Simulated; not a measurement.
## Quasiparticle gap of HfNCl (layers cut from the bulk crystal)

How far does one-shot GW move the PBE gap of HfNCl (layers cut from the bulk crystal)?

Calculated with an electronic-structure code; PBE, then G0W0 on it, plane waves, PAW.

Report form: the programs' logs are mostly left out.

In doubt: masses and optical values from hybrid runs of this build are listed as unsure (in some of the runs), which bears on the screening that GW takes from such a start.

**1. The starting structure**

The cell holds 6 atoms: 2 Cl, 2 Hf and 2 N. Its edges and angles: a = 3.565 Å, b = 3.565 Å, c = 39.600 Å, α = 90.0°, β = 90.0°, γ = 120.0°. It derives from HfNCl. Vacuum lies along c.

The start is a generated structure, not a measured one. In the band run's own cell and settings the largest force is 0.10 eV/Å. Spin-orbit coupling is left out unless a step names it. The Coulomb interaction is cut off across the vacuum.

**2. Relaxing the structure**

The structure is relaxed first.

This step: DFT, PBE-D3(BJ), plane waves, PAW; PAW set soft_1.

Contents of input.yaml:

```yaml
crystal:
  lattice:
    - [3.5645868966, 0.0, 0.0]
    - [-1.7822934483, 3.0870228064, 0.0]
    - [0.0, 0.0, 39.6]
  atoms:
    - { symbol: Cl, position: [0.60859888, 0.39140112, 0.4216514297] }
    - { symbol: Hf, position: [0.94193222, 0.05806778, 0.467224368] }
    - { symbol: "N", position: [0.27526555, 0.72473445, 0.478434524] }
    - { symbol: "N", position: [0.94193222, 0.05806778, 0.521565476] }
    - { symbol: Hf, position: [0.27526555, 0.72473445, 0.532775632] }
    - { symbol: Cl, position: [0.60859888, 0.39140112, 0.5783485703] }
  periodic: [true, true, false]
kpoints:
  mp_grid: { grid: [9, 9, 1] }
hamiltonian:
  xc: pbe
  dispersion: d3bj
  pseudopotentials: { kind: paw, paw: { folder: soft_1 } }
scf:
  occupations: { method: fermi_dirac, width: 0.02 }
relax:
  f_tol: 0.01
  max_steps: 100
  cell: {}
```

Launch:

```console
$ dft run input.yaml --threads 4 --pin off --max-ram 17510MiB --backend cpu --events-out ev --progress --plain --runs-dir out
```

The job ended after 16 s (4 threads of Arm Neoverse V2, shared host; peak memory 0.9 GiB; 59 s of CPU time).

Step by step:

```csv
step,energy less that of the first step (eV),largest force component (eV/Å),volume (Å³)
1,0.0000,0.1645,435.76
2,-0.0032,0.1124,438.19
3,-0.0054,0.0067,438.45
4,-0.0055,0.0060,438.20
5*,-0.0061,0.0061,438.20
```

Relaxation steps marked * repeat the geometry before them on a plane-wave basis chosen anew for their cell, so energy and pressure can jump there.

Forces are held to the 12 operations that the run works with; a distortion that breaks them can't arise in this run.

```csv
cell as run,before,after,change
a (Å),3.565,3.575,+0.3 %
b (Å),3.565,3.575,+0.3 %
```

The atoms that moved most (Å, along periodic axes as changes of fractional coordinates times the final cell, across vacuum about the mean position):

```csv
atom,dx,dy,dz,length
Cl6,0.000,0.000,0.017,0.017
Cl1,0.000,0.000,-0.017,0.017
Hf2,0.000,0.000,-0.009,0.009
Hf5,0.000,0.000,0.009,0.009
N4,0.000,0.000,0.005,0.005
N3,0.000,0.000,-0.005,0.005
```

Final coordinates:

```xyz
6
Lattice="3.5746 0.0000 0.0000 -1.7873 3.0957 0.0000 0.0000 0.0000 39.6000" Properties=species:S:1:pos:R:3
Cl    1.4759    1.2116   16.6800
Hf    3.2632    0.1798   18.4933
N    -0.3114    2.2435   18.9406
N     3.2632    0.1798   20.6594
Hf   -0.3114    2.2435   21.1067
Cl    1.4759    1.2116   22.9200
```

**3. The PBE band structure**

Levels along a band path and on the mesh show where this functional puts the band edges.

This step: DFT, PBE, plane waves, PAW; PAW set soft_1.

The cell differs from the one that the last finished run ended in (c 39.600 → 35.700 Å).

Contents of input.yaml:

```yaml
crystal:
  lattice:
    - [3.5745666342, 0.0, 0.0]
    - [-1.7872833171, 3.0956655128, 0.0]
    - [0.0, 0.0, 35.7]
  atoms:
    - { symbol: Cl, position: [0.6085988833, 0.3914011167, 0.4126051116] }
    - { symbol: Hf, position: [0.9419322167, 0.0580677833, 0.4633982481] }
    - { symbol: "N", position: [0.27526555, 0.72473445, 0.4759285467] }
    - { symbol: "N", position: [0.9419322167, 0.0580677833, 0.5240714533] }
    - { symbol: Hf, position: [0.27526555, 0.72473445, 0.5366017519] }
    - { symbol: Cl, position: [0.6085988833, 0.3914011167, 0.5873948884] }
  periodic: [true, true, false]
kpoints:
  mp_grid: { grid: [6, 6, 1] }
  band_path:
    path:
      - [0, 0, 0]
      - [0.5, 0, 0]
      - [0.3333333333333, 0.3333333333333, 0]
      - [0, 0, 0]
    npoints: 10
hamiltonian:
  xc: pbe
  pseudopotentials: { kind: paw, paw: { folder: soft_1 } }
scf:
  occupations: { method: fermi_dirac, width: 0.02 }
  n_extra_bands: 6
output:
  eigenvalues: true
  forces: true
  stress: true
  write_density: true
  write_potential: true
  elf: true
  volumetric_format: npy
```

Wall time 5.5 s (4 threads); peak memory 0.81 GiB.

Numbers from this step:

```
filled bands                    : 38
gap                             : 2.369 eV
valence top at                  : k = (0.050, 0.000, 0.000)
conduction bottom at            : K
least direct gap                : 2.539 eV
cell height                     : 35.7 Å
thickness between outer atoms   : 6.240 Å
ionisation potential (top face) : 6.705 eV
electron affinity (top face)    : 4.336 eV
```

Over mesh and path the gap is 2.369 eV, from k = (0.050, 0.000, 0.000) to k = (0.333, 0.333, 0.000). The least direct gap found is 2.539 eV, at k = (0.333, 0.333, 0.000).

Electronic bands along the path, in eV, zero at the top of the highest nominally filled band:

```csv
point,band 35,band 36,band 37,band 38,band 39,band 40,band 41,band 42
Γ,-1.29,-1.24,-1.24,0.00,3.51,3.51,3.99,4.62
halfway,-1.86,-1.58,-1.29,-0.36,3.85,3.86,4.52,5.03
M,-2.13,-1.33,-0.64,-0.52,3.58,4.32,4.60,5.18
halfway,-1.88,-1.60,-0.75,-0.37,2.81,4.01,5.06,5.32
K,-2.19,-1.29,-1.29,-0.17,2.37,3.56,5.33,5.33
halfway,-1.71,-1.48,-1.40,-0.43,3.69,4.19,4.71,4.90
Γ,-1.29,-1.24,-1.24,0.00,3.51,3.51,3.99,4.62
```

ELF in the ca plane at fractional y = 0.058, with atoms of Hf and N within 0.2 Å of it. It is the smooth field of the valence electrons, not physical close to the nuclei.

Ten even steps from '0' (0.00) to '9' (0.86), each cell a mean:
```
00000000016999847824872000000000000000000000
00000001103799625988961000000000000000000000
00001245421244213677521244421000000000000000
00013678852113331111101688763100000000000000
00024789862147752002212799974200000000000000
00024789862135652001112799874200000000000000
00002467741112211343211467642000000000000000
00000123211576314899741122210000000000000000
00000000015999836856972000000000000000000000
```
Columns run along c (16.0 Å, from fractional 0.34 to 0.79 of the cell), rows up along a (3.6 Å). Atoms in or near the plane, at fractional coordinates: Hf at (0.46, 0.94), N at (0.52, 0.94).

Electrostatic potential energy in the ca plane at fractional y = 0.058, with atoms of Hf and N within 0.2 Å of it. With pseudopotentials it is smooth inside the atoms' cores, unlike the true potential.

Ten even steps from '0' (-38 eV) to '9' (0 eV), each cell a mean:
```
99999999862032036100389999999999999999999999
99999999874000157512689999999999999999999999
99999999887433578877788999999999999999999999
99999998888777888876678888999999999999999999
99999988888888898865567888899999999999999999
99999998888888888865567888999999999999999999
99999999887666788877778899999999999999999999
99999999875200368755789999999999999999999999
99999999873010047200489999999999999999999999
```
Columns run along c (16.0 Å, from fractional 0.34 to 0.79 of the cell; values clipped at the 3rd and 97th percentile), rows up along a (3.6 Å). Atoms in or near the plane, at fractional coordinates: Hf at (0.46, 0.94), N at (0.52, 0.94).

**4. One-shot GW**

G0W0 replaces the xc potential by a self-energy built once from the orbitals of the start. Levels are corrected in the window of bands that the input names, at points of the mesh.

This step: G0W0 on PBE, plane waves, PAW; PAW set soft_1.

input.yaml, the sections that differ from step 3:

```yaml
kpoints:
  mp_grid: { grid: [6, 6, 1] }
scf:
  occupations: { method: fixed }
  convergence: { dr2_threshold: 1.0e-10 }
gw:
  n_empty_bands: 470
  ecut_chi: 65.0
  qp_bands: [v2, c2]
  qp_kpoints: band_edges
  screening: { model: contour_deformation }
# crystal, hamiltonian: as in step 3
# output: removed
```

Elapsed: 3.4 min, on 4 threads; peak memory 3.3 GiB; 13 min of CPU time.

Numbers from this step:

```yaml
bands_summed: 508
plane_waves_in_the_screening_matrix: 497
q_points_in_the_mesh: 36
g0w0_gap_over_the_corrected_points: 3.735 eV
k_of_the_valence_top: 0, 0, 0
k_of_the_conduction_bottom: 0.3333, 0.3333, 0
starting_gap_on_the_mesh: 2.371 eV
z_at_the_valence_top: 0.7762
z_at_the_conduction_bottom: 0.8048
least_direct_g0w0_gap_over_the_corrected_points: 3.838 eV
```

Over all 7 irreducible mesh points the G0W0 gap is 3.735 eV, from k = Γ to k = (0.333, 0.333, 0.000). The PBE gap of this run on the mesh is 2.371 eV. The two states that bound the G0W0 gap lie that far apart at the start, so the correction of the gap is 3.735 − 2.371 = +1.364 eV.

Labels follow the order of the start: v1 is the top filled band, c1 the lowest empty one; levels that stay degenerate share a row, the window can cut a multiplet, doubted levels are not marked in this list, bands outside the window were not corrected, and the list may be a part of the corrected levels. The levels before and after the correction (eV, zero at the valence-band top of each column):

```csv
,conduction bottom,valence top
Kohn-Sham,2.37,0.00
G0W0,3.74,0.00
```

```csv
,level,occupation,energy (eV)
Kohn-Sham,Γ v2,2,-1.240
Kohn-Sham,Γ v1,2,0.000
Kohn-Sham,Γ c1-c2,0,3.509
Kohn-Sham,(0.333 0.333 0) v2,2,-1.286
Kohn-Sham,(0.333 0.333 0) v1,2,-0.169
Kohn-Sham,(0.333 0.333 0) c1,0,2.371
Kohn-Sham,(0.333 0.333 0) c2,0,3.562
G0W0,Γ v2,2,-1.851
G0W0,Γ v1,2,0.000
G0W0,Γ c1-c2,0,4.953
G0W0,(0.333 0.333 0) v2,2,-1.451
G0W0,(0.333 0.333 0) v1,2,-0.102
G0W0,(0.333 0.333 0) c1,0,3.735
G0W0,(0.333 0.333 0) c2,0,4.965
```

The parts of the quasiparticle energy for the two states that bound the G0W0 gap, in eV on the run's own scale (QP = start + Σx + Σc − Vxc, with Σc at the quasiparticle energy):

```csv
edge,k,band,start,Σx,Σc,Vxc,Z,QP
valence top,Γ,38,−6.707,−20.911,2.650,−17.900,0.776,−7.068
conduction bottom,"(0.333, 0.333, 0.000)",39,−4.336,−11.748,−3.511,−16.263,0.805,−3.332
```

**5. Spin-orbit coupling**

This run has two-component orbitals with spin-orbit coupling.

This step: DFT, PBE with spin-orbit coupling, plane waves, PAW; PAW set soft_1.

Edit input.yaml of step 4 so:

```diff
@@ -14,14 +14,22 @@
 kpoints:
-  mp_grid: { grid: [6, 6, 1] }
+  mp_grid: { grid: [9, 9, 1] }
+  band_path:
+    path:
+      - [0, 0, 0]
+      - [0.5, 0, 0]
+      - [0.3333333333333, 0.3333333333333, 0]
+      - [0, 0, 0]
+    npoints: 10
 hamiltonian:
   xc: pbe
-  pseudopotentials: { kind: paw, paw: { folder: soft_1 } }
+  pseudopotentials: { kind: paw_fr, paw: { folder: soft_1 } }
 scf:
   occupations: { method: fixed }
-  convergence: { dr2_threshold: 1.0e-10 }
-gw:
-  n_empty_bands: 470
-  ecut_chi: 65.0
-  qp_bands: [v2, c2]
-  qp_kpoints: band_edges
-  screening: { model: contour_deformation }
+  n_extra_bands: 12
+magnetization:
+  noncollinear: true
+  spin_orbit: true
+output:
+  eigenvalues: true
+  forces: true
+  stress: true
```

The job ended after 78 s (4 threads; peak memory 2.3 GiB; 5.1 min of CPU time).

This step gave:

```yaml
filled_bands: 76
gap: 2.354 eV
valence_top_at: k = (0.050, 0.000, 0.000)
conduction_bottom_at: K
least_direct_gap: 2.519 eV
cell_height: 35.7 Å
thickness_between_outer_atoms: 6.240 Å
ionisation_potential_top_face: 6.700 eV
electron_affinity_top_face: 4.347 eV
```

Over mesh and path the gap is 2.354 eV, from k = (0.050, 0.000, 0.000) to k = (0.333, 0.333, 0.000). The least direct gap found is 2.519 eV, at k = (0.333, 0.333, 0.000). PBE+SOC against PBE: 2.354 − 2.369 = −0.015 eV. The runs also differ in mesh (6×6×1 and 9×9×1), so how much of this comes from spin-orbit coupling alone is not known.

**6. The runs together**

Each gap is the least one over the points named; times are wall times on shared hosts, not benchmarks. A G0W0 time includes the run's own self-consistent start. Rows marked * are further runs, not shown as steps, whose inputs differ from the G0W0 step on the same start in the columns given; solver thresholds can differ too.

```csv
level,mesh,"files, cutoff","bands summed, screening",points,gap (eV),valence top,conduction bottom,least direct gap (eV),time
PBE,6×6×1,"soft_1 PAW, 420 eV",-,mesh and path,2.369,"(0.050, 0.000, 0.000)","(0.333, 0.333, 0.000)",2.539,5.5 s
PBE+SOC,9×9×1,"soft_1 PAW, 420 eV",-,mesh and path,2.354,"(0.050, 0.000, 0.000)","(0.333, 0.333, 0.000)",2.519,78 s
G0W0@PBE*,6×6×1,"soft_1 PAW, 420 eV","115, 19.5 eV",all 7 irreducible mesh points,3.993,Γ,"(0.333, 0.333, 0.000)",4.112,29 s
G0W0@PBE*,6×6×1,"soft_1 PAW, 420 eV","256, 39 eV",all 7 irreducible mesh points,3.748,Γ,"(0.333, 0.333, 0.000)",3.829,62 s
G0W0@PBE,6×6×1,"soft_1 PAW, 420 eV","508, 65 eV",all 7 irreducible mesh points,3.735,Γ,"(0.333, 0.333, 0.000)",3.838,3.4 min
G0W0@PBE*,6×6×1,"soft_1 PAW, 420 eV","901, 97.5 eV",all 7 irreducible mesh points,3.800,Γ,"(0.333, 0.333, 0.000)",3.917,15 min
G0W0@PBE*,9×9×1,"soft_1 PAW, 420 eV","256, 39 eV",11 of 12 irreducible mesh points,3.761,Γ,"(0.333, 0.333, 0.000)",3.837,4.5 min
G0W0@PBE*,3×3×1,"soft_1 PAW, 420 eV","256, 39 eV",all 3 irreducible mesh points,3.626,Γ,"(0.333, 0.333, 0.000)",3.763,13 s
```

**7. Results**

```json
{
  "PBE gap over mesh and path": "2.369 eV, from k = (0.050, 0.000, 0.000) to k = (0.333, 0.333, 0.000)",
  "G0W0@PBE gap over all 7 irreducible mesh points": "3.735 eV, from k = Γ to k = (0.333, 0.333, 0.000)",
  "PBE+SOC gap over mesh and path": "2.354 eV",
  "GW settings": "6×6×1 mesh, 470 empty bands, screening to 65 eV, PAW set soft_1 files",
  "known limits": "finite bands, screening cutoff and k mesh; no spin-orbit coupling in G0W0; screening cutoff under 40 eV in some runs; crude mesh"
}
```

**Reading.** Over all 7 irreducible mesh points the G0W0 gap is 3.735 eV, from k = Γ to k = (0.333, 0.333, 0.000). The PBE gap of this run on the mesh is 2.371 eV. The two states that bound the G0W0 gap lie that far apart at the start, so the correction of the gap is 3.735 − 2.371 = +1.364 eV. The valence state moves by −7.068 − (−6.707) = −0.361 eV and the conduction state by −3.332 − (−4.336) = +1.004 eV, on the run's own scale; with 115 bands the edge states move by −0.134 and +1.488 eV, so the split between the edges depends on the bands and cutoff. Over mesh and path, PBE puts the valence top at k = (0.050, 0.000, 0.000), where no G0W0 correction was computed. The G0W0 gap over the whole zone is therefore not known from this run; at its settings it can only be equal to or under the 3.735 eV found, and no correction is carried over from another point. For the start itself the gap is 2.369 eV over mesh and path and 2.371 eV on the mesh of the G0W0 run. From 115 bands and 19.5 eV to 901 bands and 97.5 eV the gap moves by 3.800 − 3.993 = −0.193 eV (rung by rung 3.993, 3.748, 3.735, 3.800 eV); bands and screening cutoff rise together, so their parts are not told apart. The gap turns back along the series (3.993, 3.748, 3.735, 3.800 eV), so no line is drawn and the limit is not known. With the 9×9×1 mesh in place of the 6×6×1 mesh and all else as in the G0W0@PBE row with 256 bands, the gap differs by 3.761 − 3.748 = +0.013 eV, and that of the start by 2.371 − 2.371 = +0.000 eV. With the 3×3×1 mesh in place of the 6×6×1 mesh and all else as in the G0W0@PBE row with 256 bands, the gap differs by 3.626 − 3.748 = −0.122 eV, and that of the start by 2.381 − 2.371 = +0.010 eV. G0W0 on other starts in this series, not shown as steps and not all at these settings: 4.190 eV on HSE06 (6×6×1, soft_1 PAW, 256 bands, 39 eV). PBE+SOC against PBE: 2.354 − 2.369 = −0.015 eV. The runs also differ in mesh (6×6×1 and 9×9×1), so how much of this comes from spin-orbit coupling alone is not known. What spin-orbit coupling does to the G0W0 levels was not computed, so no sum with the G0W0 gap is formed. The G0W0 runs are scalar-relativistic. G0W0 is shown with one set of atomic data (soft_1 PAW), so the error from the files is not known here. A screening cutoff under 40 eV is crude: G0W0@PBE with 115 bands at 19.5 eV and G0W0@PBE with 256 bands at 39 eV. The 3×3×1 mesh is crude for this cell: the images of its supercell lie only 11 Å apart.

[Paths, hosts, dates, memory and timing lines, banners, echoed tables and standing remarks are left out of the program output.]

[Logs are printed without paths, hosts, clocks, repeated set-up lines and the standing remarks that a program may print on its own settings, such as how far it seeks lower states.]

[Runs of the session that timed out or met a known fault of the program may be left out.]

[Cells called generated may have been cut or substituted from an entry of the Crystallography Open Database or the Materials Project.]

[Hosts, paths, dates, database ids (printed as entryN), source tags and the programs' standing remarks are cut or masked in the printed files.]
